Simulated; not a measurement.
# Cs2CdCl4: convergence and level of theory in optics, part 2 of 2

Aim: to see which settings the spectrum of Cs2CdCl4 depends on, and what each costs.

DFT, PBE, plane-wave PAW, default files, scalar-relativistic, independent-particle optical response without local fields.

So far. Step 4 (Sum at the mesh points, 7×7×7): ε∞ stays at 3.20 and the least direct gap stays at 3.97 eV, in 24 % of the base run's time. Step 6 (Cutoff, 600 eV): ε∞ stays at 3.20, the least direct gap stays at 3.97 eV, the onset stays at 3.97 eV and the main peak stays at 8.35 eV, at 1.6 times the base run's time.

## 7. Functional revpbe

Against step 2, at the same geometry, the functional changes.

This step: DFT, revPBE, plane-wave PAW, default files, scalar-relativistic, independent-particle optical response without local fields.

The input, input.yaml:

```yaml
crystal:
  lattice:
    - [-2.63, 2.63, 8.44]
    - [2.63, -2.63, 8.44]
    - [2.63, 2.63, -8.44]
  atoms:
    - { symbol: Cs, position: [0.643, 0.643, 0.0] }
    - { symbol: Cs, position: [0.357, 0.357, 0.0] }
    - { symbol: Cd, position: [0.0, 0.0, 0.0] }
    - { symbol: Cl, position: [0.0, 0.5, 0.5] }
    - { symbol: Cl, position: [0.5, 0.0, 0.5] }
    - { symbol: Cl, position: [0.851, 0.851, 0.0] }
    - { symbol: Cl, position: [0.149, 0.149, 0.0] }
kpoints:
  mp_grid: { grid: [6, 6, 6] }
scf:
  occupations: { method: fixed }
hamiltonian:
  xc: revpbe
  pseudopotentials: { kind: paw }
output:
  optics:
    e_range: [0, 25]
    de: 0.05
    sigma: 0.15
    nscf_kmesh: { grid: [8, 8, 8] }
    bands: { spectra_wanted_up_to: 22 }
```

Total energies of two functionals don't compare.

On the command line:

```console
> dft run input.yaml --threads 4 --pin off --max-ram 8192MiB --backend cpu --events-out ev --progress --plain --runs-dir out
```

Numbers of over 12 decimals in the logs are rounded to 6 here.

The log of the run:

```text
[...]
Crystal: 7 atoms, lattice volume = 233.515 Å³
Basis set: ecut = 420 eV, 4589 PW (Γ), FFT grids on a1+a3, a2+a3, a3
Bands: 40, of which v1, the nominal top of the filled ones, is band 33 counted from 1 (32 counted from 0)
[...]
k-points: 30 of 216
[...]
SCF 1 converged in 10 iterations: F = -23955.680485 eV  dr2 = 3.66e-12
[...]
SCF converged after 10 iterations
Free energy (F): -23955.680485 eV
[...]
Fermi energy:    2.962179 eV
[...]
(head of the table of spectra)
# eps_inf(xx yy zz) = 3.121334 3.121334 3.142776
# eps_inf_bands = all
# eps_inf_summed_bands(xx yy zz) = 3.090650 3.090650 3.111929
# eps_inf_completed(xx yy zz) = 3.121334 3.121334 3.142776
# k_sum = mesh_cells
# eps2_relative_error = 0.0018
# eps_inf_relative_error = 0.0037
# f_sum_n_eff(xx yy zz) = 47.671311 47.671311 47.637710 of n_electrons = 66.000000
# f_sum_n_eff_momentum_only(xx yy zz) = 52.444013 52.444013 52.566375
# n_bands = 141
# n_bands_set_by = photon_energy
# valid_up_to_ev = 29.621028
# evaluated_top_ev = 132.050000
# all_electron_strengths = true
# band_completion = completed
# lanczos_steps = 8
# wanted_up_to_ev = 22.000000
# change_inside_cells = 0.0003 (estimated)
```

Wall time 4 min (4 threads of Arm Neoverse V1, shared host); peak memory 4.6 GiB; 15 min of CPU time.

This step gave:

```
electronic dielectric constant ε∞, mean over x, y and z (by symmetry where fewer were run) : 3.128
absorption onset, first axis (α over 10⁴ cm⁻¹, or the direct gap if that lies higher)      : 4.094 eV
main peak of Im epsilon, first axis                                                        : 8.485 eV
centre of weight of the strongest loss peak in the window                                  : 20.56 eV
least direct gap on the mesh                                                               : 4.094 eV
spectra valid up to                                                                        : 29.62 eV
program's estimate of the k-sum error in Im epsilon                                        : 0.18 %
electrons in the f-sum                                                                     : 47.67
```

The Im ε, E ∥ x or y has structure finer than the step of the table below, so its rows give means over 0.5 eV, whole bins alone (the curve runs from 0 to 25 eV). Peaks (eV: height): base run 6.30: 2.98, 8.35: 4.40, 12.25: 3.68, 13.75: 3.94; functional revpbe 6.35: 2.58, 8.50: 4.34, 12.55: 3.45, 13.85: 4.09.

The runs together, line E ∥ x or y. The Im ε, E ∥ x or y by photon energy; means over each step:

```csv
photon energy (eV),base run,functional revpbe
3.5,2.9e-4,6.6e-6
4.0,0.281,0.126
4.5,1.15,0.984
5.0,1.23,1.22
5.5,1.08,1.01
6.0,1.99,1.49
6.5,2.55,2.44
7.0,2.12,2.09
7.5,2.80,2.43
8.0,3.42,3.19
8.5,3.86,3.98
9.0,2.95,2.95
9.5,2.73,2.81
10.0,1.94,2.07
10.5,1.78,1.72
11.0,2.13,1.99
11.5,2.41,2.28
12.0,3.33,2.88
12.5,2.97,3.25
13.0,2.35,2.44
13.5,3.51,3.09
14.0,3.85,3.99
14.5,3.29,3.61
15.0,2.49,2.83
15.5,1.58,1.87
16.0,1.11,1.09
16.5,1.24,1.25
17.0,1.15,1.18
17.5,1.06,1.07
18.0,0.937,0.982
18.5,0.696,0.710
19.0,0.468,0.479
19.5,0.457,0.440
20.0,0.451,0.446
20.5,0.380,0.388
21.0,0.315,0.316
21.5,0.285,0.281
22.0,0.286,0.285
22.5,0.280,0.280
23.0,0.297,0.287
23.5,0.286,0.273
24.0,0.215,0.223
24.5,0.174,0.176
```

ε∞ goes from 3.20 to 3.13, the least direct gap goes from 3.97 to 4.09 eV, the onset goes from 3.97 to 4.09 eV and the main peak goes from 8.35 to 8.48 eV, at about the same cost.

## 8. Cost and result

Missteps, static runs and runs along another axis are left out of this table.

Times are for 4 threads of Arm Neoverse V1, shared host. The series side by side:

```csv
no.,run,"electronic dielectric constant ε∞, mean over x, y and z (by symmetry where fewer were run)",least direct gap on the mesh (eV),time,memory (GiB)
1,spectrum,3.201,3.973,4.2 min,4.6
2,"line shape, Methfessel-Paxton",3.200,3.973,4.2 min,4.6
3,"sum at the mesh points, 7×7×7 (k not converged)",3.201,3.973,59 s,1.5
4,"cutoff, 600 eV",3.201,3.973,6.7 min,4.9
5,functional revpbe,3.128,4.094,4 min,4.6
```

## 9. Summary of results

* electronic dielectric constant ε∞, mean over x, y and z (by symmetry where fewer were run) (independent particles): 3.20
* absorption onset, first axis (α over 10⁴ cm⁻¹, or the direct gap if that lies higher): 3.97 eV
* main peak of Im epsilon, first axis: 8.35 eV
* centre of weight of the strongest loss peak in the window, first axis: 20.5 eV

**Reading.** ε∞ moves most in “functional revpbe” (-2 %). It changes by under 1 % in “line shape, Methfessel-Paxton”, “cutoff, 600 eV” and “sum at the mesh points, 7×7×7”. Absorption passes 10⁴ cm⁻¹ from the direct gap on, 3.97 eV, in the ultraviolet, so the visible is passed. Across the runs of step 8 the electronic dielectric constant ε∞, mean over x, y and z (by symmetry where fewer were run) runs from 3.13 (functional revpbe) to 3.20 (spectrum), while the wall time spans a factor of 6.8. Excitons and phonon-assisted transitions are missing, and so are local fields; PBE gaps are as a rule too small, which pulls the onset down and ε∞ up. In the base run ε includes the program's bounded estimate of what the bands above those summed add. Spin-orbit coupling is left out of the base run although heavy atoms are present. Besides steps told in other documents, this task had 1 step that the program refused or didn't finish and 1 step that ran out of time; those not told in a step above aren't shown.

[Logs are printed without paths, hosts, clocks, repeated set-up lines and the standing remarks that a program may print on its own settings, such as how far it seeks lower states.]

[Hosts, paths, dates, database ids (printed as entryN), source tags and the programs' standing remarks are cut or masked in the printed files.]
